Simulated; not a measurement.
# Na3BrO (Pm-3m): Bi_Na, q = 0, part 2 of 2

Aim: the structure, spin and electronic states of Bi_Na in Na3BrO (Pm-3m) with charge 0. The model is a cell of 60 host atoms with 1 Na taken out and 1 Bi put in.

Plane-wave PAW DFT, PBEsol and r2SCAN; relaxation and single points of a defect supercell.

So far: The starting structure; Relaxing the atoms, PBEsol.

## (3) Single point

Level of this step: plane-wave PAW DFT, PBEsol; single point of a neutral defect supercell on the structure relaxed with PBEsol.

The relaxed structure is kept and the sampling changed to a 2×2×2 shifted mesh. This run also reports how far each state near the gap is spread.

The sampling is now a 2×2×2 shifted mesh.

The input, q0.point/input.yaml:

```yaml
crystal:
  checkpoint: "../q0.relax.run"
  host: checkpoint
basis:
  ecutwfc: 420
  xc_grid: 2
hamiltonian:
  xc: pbesol
kpoints:
  mp_grid: { grid: [2, 2, 2], shift: [0.5, 0.5, 0.5] }
scf:
  occupations: { method: fermi_dirac, width: 0.01 }
  max_iter: 100
output:
  forces: true
  eigenvalues: true
  charged_corrections:
    epsilon: 3.26
    static_epsilon: 9.4
    defect_position: [0.666667, 0.416667, 0.5]
  eigenstates: { localisation: true }
  populations: true
  band_densities: [{ bands: [v1, v1] }, { bands: [c1, c1] }]
  write_density: true
  write_potential: true
  volumetric_format: npy
checkpoint:
  read: "../q0.relax.run"
  write: "../q0.point.run"
  compress: false
  write_wavefunctions: false
  write_every: 100000
```

Run with:

```bash
$ dft run input.yaml --threads 4 --pin off --max-ram 7536MiB --backend cpu --events-out ev --progress --plain --runs-dir out
```

Numbers of over 12 decimals in the logs are rounded to 6 here.

What it wrote:

```text
[...]
crystal.checkpoint: the structure is that of <dir>, a `relax` run, at its step 21: its result, under pbesol at a charge of 0 e; 60 atoms read, 0 with a starting moment; crystal.structure_sha256 for this input is
[...]
Crystal: 60 atoms, lattice volume = 1124.429 Å³
Basis set: ecut = 420 eV, 22007 PW (Γ), exchange–correlation on 144×180×128 points (8 copies of the dense FFT grid, shifted against one another)
Bands: 303, of which v1, the nominal top of the filled ones, is band 243 counted from 1 (242 counted from 0)
Symmetry: 1 space group operations
[...]
k-points: 4 of 8 (time reversal used)
[...]
Stability of the state it starts from, as read at its close in the unpolarized treatment: not read negative (Ritz values of 1 − χ₀K, real part plus size of imaginary part, from 1.0 to 1.2, by its mixing steps under no symmetry)
[...]
iter 1 solved again at ethr=2.21e-7 eV; its pass at ethr=3.10e-3 eV (dr2=1.08e-3 eV) is discarded
[...]
SCF iter   7: F=-103514.661506 eV  HF=-103514.661506 eV  |F-HF|=2.15e-8  |Δ(HF+E_count)|=   2.17e-8  Δρ=1.86e-6  dr2=4.23e-8  ethr=2.06e-11  ⟨swp⟩=10.8  Hψ=7517  notcnv=0
SCF 1 converged in 7 iterations: F = -103514.661506 eV  dr2 = 4.23e-8
[...]
SCF converged after 7 iterations
Free energy (F): -103514.661506 eV
[...]
Internal energy: -103514.661506 eV  (E = F + TS)
E sigma→0 (E₀):  -103514.661506 eV
Fermi energy:    5.596460 eV
[...]
--- Forces (eV/Å), atoms counted from 1 ---
  atom   1  Na    -0.00271866    -0.00125907    -0.00027375
  atom   2  Na    -0.00028424    -0.00278563     0.00083281
  atom   3  Na     0.00296345     0.00413320     0.00040728
  [... 1 atom left out ...]
  atom   5  Na     0.00039974    -0.00292553    -0.00201281
  [... 9 atoms left out ...]
  atom  15  O     -0.00609953    -0.00740725     0.01640056
  [... 2 atoms left out ...]
  atom  18  Na    -0.00070550     0.00335721     0.00023020
  [... 1 atom left out ...]
  atom  20  Na     0.00217814    -0.00362898     0.00091670
  [... 3 atoms left out ...]
  atom  24  Bi    -0.01659145    -0.00341757    -0.00209251
  [... 5 atoms left out ...]
  atom  30  O     -0.00827107     0.01243756    -0.01606612
  [... 5 atoms left out ...]
  atom  36  Na     0.00318011     0.00304241    -0.00443243
  [... 14 atoms left out ...]
  atom  51  Na     0.00433361     0.00401626     0.00508706
  [... 3 atoms left out ...]
  atom  55  Br    -0.00102523    -0.00012287    -0.00043727
  [... 5 atoms left out ...]
  max |Σ_I F_I| component: 4.10e-5 eV/Å
--- Band table (eV) ---
[...]
[... further k-points left out ...]
--- Löwdin populations: 60 sites ---
  site symbol       q [e]
     0     Na      8.3386
     1     Na      8.3378
     2     Na      8.3301
  [... 1 atom left out ...]
     4     Na      8.3298
  [... 9 atoms left out ...]
    14      O      7.0957
  [... 2 atoms left out ...]
    17     Na      8.3301
  [... 1 atom left out ...]
    19     Na      8.3295
  [... 3 atoms left out ...]
    23     Bi     14.8553
  [... 5 atoms left out ...]
    29      O      7.0955
  [... 5 atoms left out ...]
    35     Na      8.3304
  [... 14 atoms left out ...]
    50     Na      8.3305
  [... 3 atoms left out ...]
    54     Br      7.5290
  [... 5 atoms left out ...]
  spilling = 0.004433 (of n_electrons = 486.000000)
--- Band densities, each state counted as filled ---
  window                                       electrons  max residual (eV)  cut levels
  bands: [v1, v1]                               2.000000             1.5e-9           0
  bands: [c1, c1]                               2.000000             1.3e-4           0
```

Wall time 1.9 min (4 threads of Arm Neoverse V1, shared host); peak memory 5.5 GiB; 7.1 min of CPU time.

In the SCF lines HF is the Harris–Foulkes energy and dr2 the Hartree energy of the density residual, in eV; the loop may stop once dr2 is under the threshold and the program's other checks hold. Hψ counts applications of the Hamiltonian.

Under PBEsol at a 2×2×2 shifted mesh the largest force component on this structure is 0.02 eV/Å.

States next to the filling edge at the first k-point, on the run's own zero (eigenstates.tsv). The participation number counts the atoms that a state is spread over, of 60; bands count from 0.

```csv
spin,band,energy (eV),occupation,participation,largest share on,share
both,237,3.736,2.00,7.4,O13,0.28
both,238,3.756,2.00,8.1,O45,0.22
both,239,3.761,2.00,5.4,O45,0.34
both,240,3.795,2.00,7.5,O60,0.26
both,241,3.839,2.00,4.0,O60,0.36
both,242,5.281,2.00,3.9,Bi24,0.48
both,243,5.917,0.00,4.8,Bi24,0.42
both,244,6.675,0.00,45.8,Bi24,0.07
both,245,7.085,0.00,35.7,Bi24,0.10
both,246,7.410,0.00,38.3,Bi24,0.08
both,247,7.720,0.00,51.4,Bi24,0.04
```

Under PBEsol at the first k-point of a 2×2×2 shifted mesh, the highest filled state is spread over 4 of 60 atoms, and the lowest empty one, 0.64 eV above it, is spread over 5 of 60 atoms.

Löwdin populations of the atoms near the centre, and their excess over far atoms of the same element, which can also hold differences between inequivalent host sites (the log counts sites from 0):

```csv
atom,distance from the centre (Å),electrons,excess
Bi24,0.66,14.855,-
O30,2.24,7.095,-0.178
O15,2.25,7.096,-0.178
Na18,3.11,8.330,-0.008
Na3,3.11,8.330,-0.008
Na51,3.11,8.330,-0.008
Na36,3.12,8.330,-0.008
Br55,3.14,7.529,-0.011
```

Smooth density of the highest filled band in the ab plane at fractional z = 0.500, through the centre, with atoms of Na and Bi and Br within 0.45 Å of it.

Ten steps, logarithmic in the rise over the least value, from '0' (0.00 Å⁻³) to '9' (0.16 Å⁻³), each cell a mean:
```
00000000000000000011100000011
00000000000000000001100000000
00000000000000000001111110000
00000000000000000011233221000
00000000000000000123454321000
00000000000000000135664310000
00000000000000000012431000000
00000000000000001456553000000
00000000000000001456531000000
00000000001101222222211110000
10000000001123456666653210000
00000000000245678998764210000
11000000001356899998753100000
00000122210256887765321100000
00001235531134456766754210000
00001245420013677899864210000
00000012330146899998643100000
00000245530256788765310000000
00001234310345665423442000000
00001121000233331256642000000
00000000000011101454233321000
00000000001000001214665321000
00000000000000000134543210000
00000000000000000123322100001
```
Columns run along a (10.2 Å), rows up along b (12.8 Å). Atoms in or near the plane, at fractional coordinates: Na at (0.99, 0.24), Na at (0.34, 0.09), Bi at (0.60, 0.40), Br at (0.01, 0.00), Br at (0.29, 0.32), Br at (0.68, 0.14), Na at (0.00, 0.76), Na at (0.35, 0.58), Na at (0.68, 0.92), Br at (0.99, 0.50), Br at (0.33, 0.83), Br at (0.69, 0.70).

Smooth density of the lowest empty band in the ab plane at fractional z = 0.500, through the centre, with atoms of Na and Bi and Br within 0.45 Å of it.

Ten steps, logarithmic in the rise over the least value, from '0' (0.00 Å⁻³) to '9' (0.20 Å⁻³), each cell a mean:
```
00000000000000000000000000000
00000000000000000000000000000
00000000000000000000000000000
00000000000000000000000000000
00000000000000000011100000000
00000000000000000122100000000
00000000000000001122022100000
00001000000000000000221000000
00111111000000000011100111000
00222211000000000000123321000
12343221011011221013455431133
14443221000123332046777641354
12332211000134665258998641454
10122210011036885657998641243
01123331366337976667997641000
01234554078537885457876431000
01345676077436775135554321000
21245652353135542012221100000
21234431010123321000010000001
01122210000111110001232100000
00011000000000000000011000000
00000000000000000122100000000
11000000000000001122100000000
00000000000000000111000000000
```
Columns run along a (10.2 Å), rows up along b (12.8 Å). Atoms in or near the plane, at fractional coordinates: Na at (0.99, 0.24), Na at (0.34, 0.09), Bi at (0.60, 0.40), Br at (0.01, 0.00), Br at (0.29, 0.32), Br at (0.68, 0.14), Na at (0.00, 0.76), Na at (0.35, 0.58), Na at (0.68, 0.92), Br at (0.99, 0.50), Br at (0.33, 0.83), Br at (0.69, 0.70).

Valence density in the ab plane at fractional z = 0.500, through the centre, with atoms of Na and Bi and Br within 0.45 Å of it. It is the smooth field of the valence electrons, not physical close to the nuclei.

Values in e/Å³, 13 rows by 16 columns, each cell a mean:
```
 1  0  0  0  0  0  0  0  0  0  4  6  0  0  0  1
 0  0  0  0  1  1  1  0  0  0  5  3  0  0  0  0
 6  1  0  0  1  1  1  0  0  0  0  0  0  0  0  2
 5  0  0  0  0  0  0  0  0  0  1  1  1  0  0  4
 0  0  0  0  0  1  1  0  0  0  1  1  0  0  0  0
 1  0  0  0  1 11  4  0  0  0  0  0  0  0  0  1
 1  1  0  0  0  0  0  0  0  1  1  0  0  0  1  1
 0  0  0  0  0  0  0  0  2  6  4  1  0  0  0  1
 0  0  0  1  1  1  1  0  1  3  1  0  0  0  0  0
 8  0  0  1  1  1  0  0  0  0  0  0  0  0  0  6
 2  0  0  0  0  0  0  0  0  0  1  1  1  0  0  3
 0  0  0  0  1 11  4  0  0  1  1  1  1  0  0  0
 1  1  0  0  0  2  0  0  0  0  0  0  0  0  0  1
```
Columns run along a (10.2 Å), rows up along b (12.8 Å). Atoms in or near the plane, at fractional coordinates: Na at (0.99, 0.24), Na at (0.34, 0.09), Bi at (0.60, 0.40), Br at (0.01, 0.00), Br at (0.29, 0.32), Br at (0.68, 0.14), Na at (0.00, 0.76), Na at (0.35, 0.58), Na at (0.68, 0.92), Br at (0.99, 0.50), Br at (0.33, 0.83), Br at (0.69, 0.70).

## (4) Single point, r2SCAN

r2SCAN on the same structure is run to see how far the result rests on the functional, though not on the errors that semilocal functionals share; the sampling changes too, to one point at (¼, ¼, ¼), so differences hold both changes. This run also reports how far each state near the gap is spread.

The sampling is now one point at (¼, ¼, ¼).

q0.r2scan/input.yaml, as its differences from q0.point/input.yaml of step 3:

```diff
@@ -4,8 +4,8 @@
 basis:
-  ecutwfc: 420
+  ecutwfc: 500
   xc_grid: 2
 hamiltonian:
-  xc: pbesol
+  xc: r2scan
 kpoints:
-  mp_grid: { grid: [2, 2, 2], shift: [0.5, 0.5, 0.5] }
+  mp_grid: { grid: [1, 1, 1], shift: [0.25, 0.25, 0.25] }
 scf:
@@ -26,5 +26,5 @@
   volumetric_format: npy
+  elf: true
 checkpoint:
-  read: "../q0.relax.run"
-  write: "../q0.point.run"
+  write: "../q0.r2scan.run"
   compress: false
```

What it wrote:

```text
[...]
Crystal: 60 atoms, lattice volume = 1124.429 Å³
Basis set: ecut = 500 eV, 28611 PW (Γ), exchange–correlation on 150×192×144 points (8 copies of the dense FFT grid, shifted against one another)
Bands: 303, of which v1, the nominal top of the filled ones, is band 243 counted from 1 (242 counted from 0)
Symmetry: 1 space group operations
[...]
k-points: 1
[...]
SCF iter   1: F=—  HF=-104908.420888 eV  |F-HF|=—  |Δ(HF+E_count)|=         —  Δρ=9.53e-3  dr2=1.08e0  dr2_τ=6.35e-1  ethr=1.77e-3  ⟨swp⟩=7.0  Hψ=1206  notcnv=0  defer=27
[...]
SCF iter  10: F=-104908.764745 eV  HF=-104908.764745 eV  |F-HF|=5.17e-8  |Δ(HF+E_count)|=   1.88e-8  Δρ=2.94e-6  dr2=9.74e-8  dr2_τ=3.32e-9  ethr=2.06e-11  ⟨swp⟩=15.0  Hψ=2548  notcnv=0
SCF 1 converged in 10 iterations: F = -104908.764745 eV  dr2 = 9.74e-8
[...]
SCF converged after 10 iterations
[...]
atom  55  Br     0.01254196     0.02222176    -0.00073081
  [... 5 atoms left out ...]
  max |Σ_I F_I| component: 5.83e-3 eV/Å
--- Band table (eV) ---
[...]
--- Löwdin populations: 60 sites ---
  site symbol       q [e]
     0     Na      8.3118
     1     Na      8.3107
     2     Na      8.3049
  [... 1 atom left out ...]
     4     Na      8.3045
[...]
14      O      7.1493
[...]
17     Na      8.3036
  [... 1 atom left out ...]
    19     Na      8.3038
[...]
23     Bi     14.8251
[...]
29      O      7.1500
  [... 5 atoms left out ...]
    35     Na      8.3049
  [... 14 atoms left out ...]
    50     Na      8.3045
  [... 3 atoms left out ...]
    54     Br      7.5602
  [... 5 atoms left out ...]
  spilling = 0.004245 (of n_electrons = 486.000000)
--- Band densities, each state counted as filled ---
  window                                       electrons  max residual (eV)  cut levels
  bands: [v1, v1]                               2.000000             2.9e-9           0
  bands: [c1, c1]                               2.000000             8.3e-5           0
[key lines of the parts left out:]
Free energy (F): -104908.764745 eV
Fermi energy:    5.659681 eV
```

Elapsed: 50 s, on 4 threads; peak memory 2.7 GiB.

Under r2SCAN at one point at (¼, ¼, ¼) the largest force component on this structure is 0.09 eV/Å.

Under r2SCAN at one point at (¼, ¼, ¼), the highest filled state is spread over 4 of 60 atoms, and the lowest empty one, 0.92 eV above it, is spread over 4 of 60 atoms.

Smooth density of the highest filled band in the ab plane at fractional z = 0.500, through the centre, with atoms of Na and Bi and Br within 0.45 Å of it.

Ten steps, logarithmic in the rise over the least value, from '0' (0.00 Å⁻³) to '9' (0.17 Å⁻³), each cell a mean:
```
00000000000000000001000000011
00000000000000000001100000000
00000000000000000001101100000
00000000000000000001222210000
00000000000000000123454321000
00000000000000000134654310000
00000000000000000012431000000
00000000000000001455543000000
00000000000000001356531000000
00000000000001111122111100000
10000000000023456666553210000
00000000000235678998764210000
00000000000246899998753100000
00000112210246787765321000000
00001234530124456766654210000
00001244420013677899864210000
00000012320146899998642100000
00000245530256788765310000000
00001233200245665423442000000
00000111000233331256642000000
00000000000011101453233211000
00000000001000001214654321000
01000000000000000124543210000
00000000000000000122321100000
```
Columns run along a (10.2 Å), rows up along b (12.8 Å). Atoms in or near the plane, at fractional coordinates: Na at (0.99, 0.24), Na at (0.34, 0.09), Bi at (0.60, 0.40), Br at (0.01, 0.00), Br at (0.29, 0.32), Br at (0.68, 0.14), Na at (0.00, 0.76), Na at (0.35, 0.58), Na at (0.68, 0.92), Br at (0.99, 0.50), Br at (0.33, 0.83), Br at (0.69, 0.70).

From the caveats of place-levels on the PBEsol run of this state at a 2×2×2 shifted mesh, each cut to its opening words:

- charge 0: its alignment with the host at atomic sites is doubtful: the mean over the far sites moves by -0.1043 eV from their farther parts to their nearer, more than [...]
- charge 0: its displacements don't fall off away from the defect: farther atoms stand 0.077 Å off the host's places

## (5) Results

```yaml
charge: 0
total_moment: none, the run has no spin polarisation
energy_over_the_lowest_state_of_this_charge_uncorrected: 0.20 eV
energy_gained_in_the_first_finished_relaxation_of_this_state_as_set_up: 1.13 eV, from the randomly displaced start
largest_displacement_from_the_ideal_sites_pbesol: 0.65 Å
neighbours_of_bi24_pbesol: O 2.34, O 2.34, Br 2.99, Na 3.10, Na 3.10, Na 3.11, Na 3.11 Å
move_of_bi24_off_its_site: 0.65 Å
highest_filled_state_at_the_first_k_point_pbesol_2x2x2_shifted_mesh: spread over 4 of 60 atoms
lowest_empty_state_at_the_first_k_point_pbesol_2x2x2_shifted_mesh: 0.64 eV above it, spread over 5 of 60 atoms
highest_filled_state_at_the_first_k_point_r2scan_one_point_at: spread over 4 of 60 atoms
lowest_empty_state_at_the_first_k_point_r2scan_one_point_at: 0.92 eV above it, spread over 4 of 60 atoms
```

In words: At charge 0 the cell relaxes by 1.13 eV from its start (a figure that depends in part on that start) in its first finished relaxation; after the last one (PBEsol) atoms stand up to 0.65 Å from the ideal sites; at the first k-point (PBEsol, 2×2×2 shifted mesh) the highest filled state is spread over 4 of 60 atoms and the lowest empty one lies 0.64 eV above it. place-levels (PBEsol) holds charge 0 at 2 μB (lowest) and 0 μB (0.20 eV over the lowest), and puts (+1/0) at 1.11 eV above the valence top, with a gap of 1.94 eV. Another run of this charge, with another spin or start, lies 0.20 eV lower under PBEsol at a 2×2×2 shifted mesh, so this is not the ground state. The energy fell by 1.126 eV from the randomly displaced start; against the sites as typed, Bi24 ends farthest off, by 0.65 Å, once the mean shift is taken out. Bi24 ends 0.66 Å from where it was put, so the defect's name tells the start alone. What this leaves open (PBEsol results): PBEsol makes the gap too small and tends to spread out bound carriers; spin–orbit coupling, which can matter with heavy atoms, is left out.

[Logs are printed without paths, hosts, clocks, repeated set-up lines and the standing remarks that a program may print on its own settings, such as how far it seeks lower states.]

[Hosts, paths, dates, database ids (printed as entryN), source tags and the programs' standing remarks are cut or masked in the printed files.]

[A defect's name tells the site on which it was built; relaxed atoms can leave that site.]

[For some hosts the program warned that the k-mesh of the response run may be too coarse for force constants and the static dielectric constant; such warnings are not shown here.]
